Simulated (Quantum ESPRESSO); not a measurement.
# The states of the two spins in NaFeO2, part 2 of 2

Wanted: the exchange-split electronic structure of NaFeO2.

Quantum ESPRESSO 7.5; PBEsol with U = 4.5 eV on Fe d (ortho-atomic projectors); plane waves with GBRV 1.5 PBEsol potentials, no spin-orbit coupling.

So far: Starting point; The magnetic state.

## (3) Post-processing

Level of this step: PBEsol with U = 4.5 eV on Fe d (ortho-atomic projectors); plane waves with GBRV 1.5 PBEsol potentials, no spin-orbit coupling, projections on orthogonalised atomic orbitals (Quantum ESPRESSO).

Input file projwfc.in:

```
&PROJWFC
  prefix = 'pwscf'
  outdir = './tmp'
  filpdos = 'pdos'
  ngauss = 0
  degauss = 0.01
  DeltaE = 0.05
  Emin = 0.57
  Emax = 14.57
/
```

On the command line:

```console
> OMP_NUM_THREADS=1 mpirun -n 4 projwfc.x -nk 4 -in projwfc.in > projwfc.out
```

What it wrote:

```text
[banner, memory and clock lines left out]
Program PROJWFC v.7.5 starts

     [... lines left out ...]
     IMPORTANT: XC functional enforced from input :
     Exchange-correlation= PBESOL
                           (   1   4  10   8   0   0   0)
     Any further DFT definition will be discarded
     Please, verify this is what you really want

     G-vector sticks info

     Check: negative core charge=   -0.000029

     Gaussian broadening (read from input): ngauss,degauss=   0    0.010000

     Calling projwave ....

  Problem Sizes
  natomwfc =           52
  nbnd     =           53
  nkstot   =          172
  npwx     =         2448
  nkb      =          114

     Atomic states used for projection
     (read from pseudopotential files):

     state #   1: atom   1 (Na ), wfc  1 (l=0 m= 1)
     state #   2: atom   1 (Na ), wfc  2 (l=1 m= 1)
     state #   3: atom   1 (Na ), wfc  2 (l=1 m= 2)
     state #   4: atom   1 (Na ), wfc  2 (l=1 m= 3)
     state #   5: atom   1 (Na ), wfc  3 (l=0 m= 1)
     state #   6: atom   2 (Na ), wfc  1 (l=0 m= 1)
     state #   7: atom   2 (Na ), wfc  2 (l=1 m= 1)
     state #   8: atom   2 (Na ), wfc  2 (l=1 m= 2)
     state #   9: atom   2 (Na ), wfc  2 (l=1 m= 3)
     state #  10: atom   2 (Na ), wfc  3 (l=0 m= 1)
     state #  11: atom   3 (Fe1), wfc  1 (l=0 m= 1)
     state #  12: atom   3 (Fe1), wfc  2 (l=1 m= 1)
     state #  13: atom   3 (Fe1), wfc  2 (l=1 m= 2)
     state #  14: atom   3 (Fe1), wfc  2 (l=1 m= 3)
     state #  15: atom   3 (Fe1), wfc  3 (l=2 m= 1)
     state #  16: atom   3 (Fe1), wfc  3 (l=2 m= 2)
     state #  17: atom   3 (Fe1), wfc  3 (l=2 m= 3)
     state #  18: atom   3 (Fe1), wfc  3 (l=2 m= 4)
     state #  19: atom   3 (Fe1), wfc  3 (l=2 m= 5)
     state #  20: atom   3 (Fe1), wfc  4 (l=0 m= 1)
     state #  21: atom   3 (Fe1), wfc  5 (l=1 m= 1)
     state #  22: atom   3 (Fe1), wfc  5 (l=1 m= 2)
     state #  23: atom   3 (Fe1), wfc  5 (l=1 m= 3)
     state #  24: atom   4 (Fe2), wfc  1 (l=0 m= 1)
     state #  25: atom   4 (Fe2), wfc  2 (l=1 m= 1)
     state #  26: atom   4 (Fe2), wfc  2 (l=1 m= 2)
     state #  27: atom   4 (Fe2), wfc  2 (l=1 m= 3)
     state #  28: atom   4 (Fe2), wfc  3 (l=2 m= 1)
     state #  29: atom   4 (Fe2), wfc  3 (l=2 m= 2)
     state #  30: atom   4 (Fe2), wfc  3 (l=2 m= 3)
     state #  31: atom   4 (Fe2), wfc  3 (l=2 m= 4)
     state #  32: atom   4 (Fe2), wfc  3 (l=2 m= 5)
     state #  33: atom   4 (Fe2), wfc  4 (l=0 m= 1)
     state #  34: atom   4 (Fe2), wfc  5 (l=1 m= 1)
     state #  35: atom   4 (Fe2), wfc  5 (l=1 m= 2)
     state #  36: atom   4 (Fe2), wfc  5 (l=1 m= 3)
     state #  37: atom   5 (O  ), wfc  1 (l=0 m= 1)
     state #  38: atom   5 (O  ), wfc  2 (l=1 m= 1)
     state #  39: atom   5 (O  ), wfc  2 (l=1 m= 2)
     state #  40: atom   5 (O  ), wfc  2 (l=1 m= 3)
     state #  41: atom   6 (O  ), wfc  1 (l=0 m= 1)
     state #  42: atom   6 (O  ), wfc  2 (l=1 m= 1)
     state #  43: atom   6 (O  ), wfc  2 (l=1 m= 2)
     state #  44: atom   6 (O  ), wfc  2 (l=1 m= 3)
     state #  45: atom   7 (O  ), wfc  1 (l=0 m= 1)
     state #  46: atom   7 (O  ), wfc  2 (l=1 m= 1)
     state #  47: atom   7 (O  ), wfc  2 (l=1 m= 2)
     state #  48: atom   7 (O  ), wfc  2 (l=1 m= 3)
     state #  49: atom   8 (O  ), wfc  1 (l=0 m= 1)
     state #  50: atom   8 (O  ), wfc  2 (l=1 m= 1)
     state #  51: atom   8 (O  ), wfc  2 (l=1 m= 2)
     state #  52: atom   8 (O  ), wfc  2 (l=1 m= 3)

 [... projections of the bands left out ...]

Lowdin Charges:

     Atom #   1: total charge =   8.2387, s =  2.2464, p =  5.9923, d =  0.0000,
                 spin up      =   4.1238, s =  1.1274,
                 spin up      =   4.1238, p =  2.9963, pz=  0.9986, px=  0.9988, py=  0.9988,
                 spin up      =   4.1238, d =  0.0000, dz2=  0.0000, dxz=  0.0000, dyz=  0.0000, dx2-y2=  0.0000, dxy=  0.0000,
                 spin down    =   4.1150, s =  1.1190,
                 spin down    =   4.1150, p =  2.9959, pz=  0.9985, px=  0.9987, py=  0.9987,
                 spin down    =   4.1150, d =  0.0000, dz2=  0.0000, dxz=  0.0000, dyz=  0.0000, dx2-y2=  0.0000, dxy=  0.0000,
                 polarization =   0.0088, s =  0.0084, p =  0.0004, d =  0.0000,
     Atom #   2: total charge =   8.2387, s =  2.2464, p =  5.9923, d =  0.0000,
                 spin up      =   4.1150, s =  1.1190,
                 spin up      =   4.1150, p =  2.9959, pz=  0.9985, px=  0.9987, py=  0.9987,
                 spin up      =   4.1150, d =  0.0000, dz2=  0.0000, dxz=  0.0000, dyz=  0.0000, dx2-y2=  0.0000, dxy=  0.0000,
                 spin down    =   4.1238, s =  1.1274,
                 spin down    =   4.1238, p =  2.9963, pz=  0.9986, px=  0.9988, py=  0.9988,
                 spin down    =   4.1238, d =  0.0000, dz2=  0.0000, dxz=  0.0000, dyz=  0.0000, dx2-y2=  0.0000, dxy=  0.0000,
                 polarization =  -0.0088, s = -0.0084, p = -0.0004, d =  0.0000,
     Atom #   3: total charge =  15.3528, s =  2.4604, p =  7.1869, d =  5.7055,
                 spin up      =   9.8258, s =  1.2416,
                 spin up      =   9.8258, p =  3.6042, pz=  1.2099, px=  1.1982, py=  1.1961,
                 spin up      =   9.8258, d =  4.9800, dz2=  0.9962, dxz=  0.9959, dyz=  0.9950, dx2-y2=  0.9964, dxy=  0.9965,
                 spin down    =   5.5270, s =  1.2187,
                 spin down    =   5.5270, p =  3.5828, pz=  1.2042, px=  1.1883, py=  1.1903,
                 spin down    =   5.5270, d =  0.7255, dz2=  0.0725, dxz=  0.1856, dyz=  0.1936, dx2-y2=  0.1385, dxy=  0.1353,
                 polarization =   4.2988, s =  0.0229, p =  0.0214, d =  4.2545,
     Atom #   4: total charge =  15.3528, s =  2.4604, p =  7.1869, d =  5.7055,
                 spin up      =   5.5270, s =  1.2187,
                 spin up      =   5.5270, p =  3.5828, pz=  1.2042, px=  1.1883, py=  1.1903,
                 spin up      =   5.5270, d =  0.7255, dz2=  0.0725, dxz=  0.1856, dyz=  0.1936, dx2-y2=  0.1385, dxy=  0.1353,
                 spin down    =   9.8258, s =  1.2416,
                 spin down    =   9.8258, p =  3.6042, pz=  1.2099, px=  1.1982, py=  1.1961,
                 spin down    =   9.8258, d =  4.9800, dz2=  0.9962, dxz=  0.9959, dyz=  0.9950, dx2-y2=  0.9964, dxy=  0.9965,
                 polarization =  -4.2988, s = -0.0229, p = -0.0214, d = -4.2545,
     Atom #   5: total charge =   6.6578, s =  1.6944, p =  4.9633, d =  0.0000,
                 spin up      =   3.2729, s =  0.8436,
                 spin up      =   3.2729, p =  2.4292, pz=  0.8358, px=  0.8053, py=  0.7882,
                 spin up      =   3.2729, d =  0.0000, dz2=  0.0000, dxz=  0.0000, dyz=  0.0000, dx2-y2=  0.0000, dxy=  0.0000,
                 spin down    =   3.3849, s =  0.8508,
                 spin down    =   3.3849, p =  2.5341, pz=  0.8687, px=  0.8238, py=  0.8416,
                 spin down    =   3.3849, d =  0.0000, dz2=  0.0000, dxz=  0.0000, dyz=  0.0000, dx2-y2=  0.0000, dxy=  0.0000,
                 polarization =  -0.1120, s = -0.0072, p = -0.1049, d =  0.0000,
     Atom #   6: total charge =   6.6578, s =  1.6944, p =  4.9634, d =  0.0000,
                 spin up      =   3.3849, s =  0.8508,
                 spin up      =   3.3849, p =  2.5341, pz=  0.8687, px=  0.8238, py=  0.8416,
                 spin up      =   3.3849, d =  0.0000, dz2=  0.0000, dxz=  0.0000, dyz=  0.0000, dx2-y2=  0.0000, dxy=  0.0000,
                 spin down    =   3.2729, s =  0.8436,
                 spin down    =   3.2729, p =  2.4292, pz=  0.8358, px=  0.8053, py=  0.7882,
                 spin down    =   3.2729, d =  0.0000, dz2=  0.0000, dxz=  0.0000, dyz=  0.0000, dx2-y2=  0.0000, dxy=  0.0000,
                 polarization =   0.1120, s =  0.0072, p =  0.1049, d =  0.0000,
     Atom #   7: total charge =   6.6578, s =  1.6944, p =  4.9633, d =  0.0000,
                 spin up      =   3.2729, s =  0.8436,
                 spin up      =   3.2729, p =  2.4292, pz=  0.8358, px=  0.8053, py=  0.7882,
                 spin up      =   3.2729, d =  0.0000, dz2=  0.0000, dxz=  0.0000, dyz=  0.0000, dx2-y2=  0.0000, dxy=  0.0000,
                 spin down    =   3.3849, s =  0.8508,
                 spin down    =   3.3849, p =  2.5341, pz=  0.8687, px=  0.8238, py=  0.8416,
                 spin down    =   3.3849, d =  0.0000, dz2=  0.0000, dxz=  0.0000, dyz=  0.0000, dx2-y2=  0.0000, dxy=  0.0000,
                 polarization =  -0.1120, s = -0.0072, p = -0.1049, d =  0.0000,
     Atom #   8: total charge =   6.6578, s =  1.6944, p =  4.9634, d =  0.0000,
                 spin up      =   3.3849, s =  0.8508,
                 spin up      =   3.3849, p =  2.5341, pz=  0.8687, px=  0.8238, py=  0.8416,
                 spin up      =   3.3849, d =  0.0000, dz2=  0.0000, dxz=  0.0000, dyz=  0.0000, dx2-y2=  0.0000, dxy=  0.0000,
                 spin down    =   3.2729, s =  0.8436,
                 spin down    =   3.2729, p =  2.4292, pz=  0.8358, px=  0.8053, py=  0.7882,
                 spin down    =   3.2729, d =  0.0000, dz2=  0.0000, dxz=  0.0000, dyz=  0.0000, dx2-y2=  0.0000, dxy=  0.0000,
                 polarization =   0.1120, s =  0.0072, p =  0.1049, d =  0.0000,
     Spilling Parameter:   0.0025
```

The job ended after 4.2 s (4 MPI ranks of Arm Neoverse V2, shared host; peak memory 0.59 GiB).

The density of states has structure finer than the step of the table below, so its rows give means over 0.5 eV, whole bins alone (the curve runs from -9.00 to 5.05 eV). Peaks (eV: height): up -8.10: 6.41, -3.60: 4.07, 1.60: 6.24, 2.40: 3.96; down -8.10: 6.41, -3.60: 4.07, 1.60: 6.24, 2.40: 3.96; Na1 p up -5.45: 0.0026, -5.05: 0.0033, -3.10: 0.0022, -1.60: 0.0024; Na1 p down -8.05: 0.0015, -5.05: 0.0045, -3.65: 0.0033, -2.40: 0.0017; Fe3 d up -8.10: 5.34.

Gaussian broadening of 0.136 eV on the SCF mesh. The density of states by energy, zero at the Fermi level; means over each step; 7 of 10 lines; values in states/eV/cell:

```tsv
energy (eV)	up	down	Na1 p up	Na1 p down	Fe3 d up	Fe3 d down	Fe4 d up
-8.5	1.95	1.95	5.8e-4	5.6e-4	1.59	0.00531	0.00531
-8.0	5.61	5.61	0.00169	0.00121	4.73	0.0186	0.0186
-7.5	2.42	2.41	8.8e-4	2.0e-4	2.05	0.00957	0.00957
-7.0	0.0183	0.0183	4.9e-6	0	0.0152	4.4e-5	4.4e-5
-6.5	0	0	0	0	0	0	0
-6.0	0.253	0.253	2.5e-4	6.1e-5	0.0339	0.0103	0.0103
-5.5	1.79	1.79	0.00200	0.00117	0.111	0.0643	0.0643
-5.0	3.16	3.16	0.00282	0.00375	0.207	0.136	0.136
-4.5	2.08	2.08	0.00143	0.00202	0.178	0.115	0.115
-4.0	2.39	2.39	0.00154	0.00238	0.0887	0.317	0.317
-3.5	3.73	3.73	0.00175	0.00275	0.111	0.398	0.398
-3.0	3.33	3.33	0.00164	0.00193	0.0828	0.163	0.163
-2.5	2.35	2.35	0.00108	0.00133	0.0576	0.0568	0.0568
-2.0	1.58	1.58	0.00114	7.0e-4	0.0906	0.0291	0.0291
-1.5	2.15	2.15	0.00220	2.8e-4	0.298	0.0462	0.0462
-1.0	1.20	1.20	7.5e-4	1.0e-4	0.171	0.0250	0.0250
-0.5	0.00110	0.00110	0	0	1.5e-4	0	0
0.0	0	0	0	0	0	0	0
0.5	0.00112	0.00112	0	0	0	0.00102	0.00103
1.0	0.620	0.620	1.3e-7	0	7.1e-4	0.558	0.558
1.5	4.73	4.72	1.5e-4	1.2e-4	0.00828	4.25	4.25
2.0	1.98	1.98	1.6e-4	5.2e-4	0.00111	1.57	1.57
2.5	2.65	2.65	6.0e-5	7.0e-4	0.00100	1.91	1.91
3.0	0.0395	0.0395	0	0	0	0.0138	0.0138
3.5	0.0612	0.0612	2.5e-5	3.0e-5	2.5e-5	7.4e-4	7.4e-4
4.0	0.139	0.139	1.0e-4	1.0e-4	7.5e-5	0.00221	0.00221
4.5	0.106	0.106	8.6e-5	8.1e-5	1.1e-4	0.00200	0.00200
```

## (4) Outcome

- state: antiferromagnetic
- largest moment in a sphere: 3.99 μB

Distinct peaks of the density of states (up) stand at -8.10, -5.05, -3.60, 1.60 and 2.40 eV; the one at -8.10 eV is strongest. These are Kohn–Sham states without spin–orbit coupling, on the mesh of the self-consistent run. The moments are opposed on like sites, so the totals of the two spins are equal and the projections on single atoms show the splitting.

[Logs and program files are shortened in this print: banners, set-up blocks, solver, clock and traceback lines can be left out without a mark of their own.]

[Logs are printed without paths, hosts, clocks, repeated set-up lines and the standing remarks that a program may print on its own settings, such as how far it seeks lower states.]

[Hosts, paths, dates, database ids (printed as entryN), source tags and the programs' standing remarks are cut or masked in the printed files.]

[Where a cell is said to come from a database of computed structures, the database is the Materials Project.]
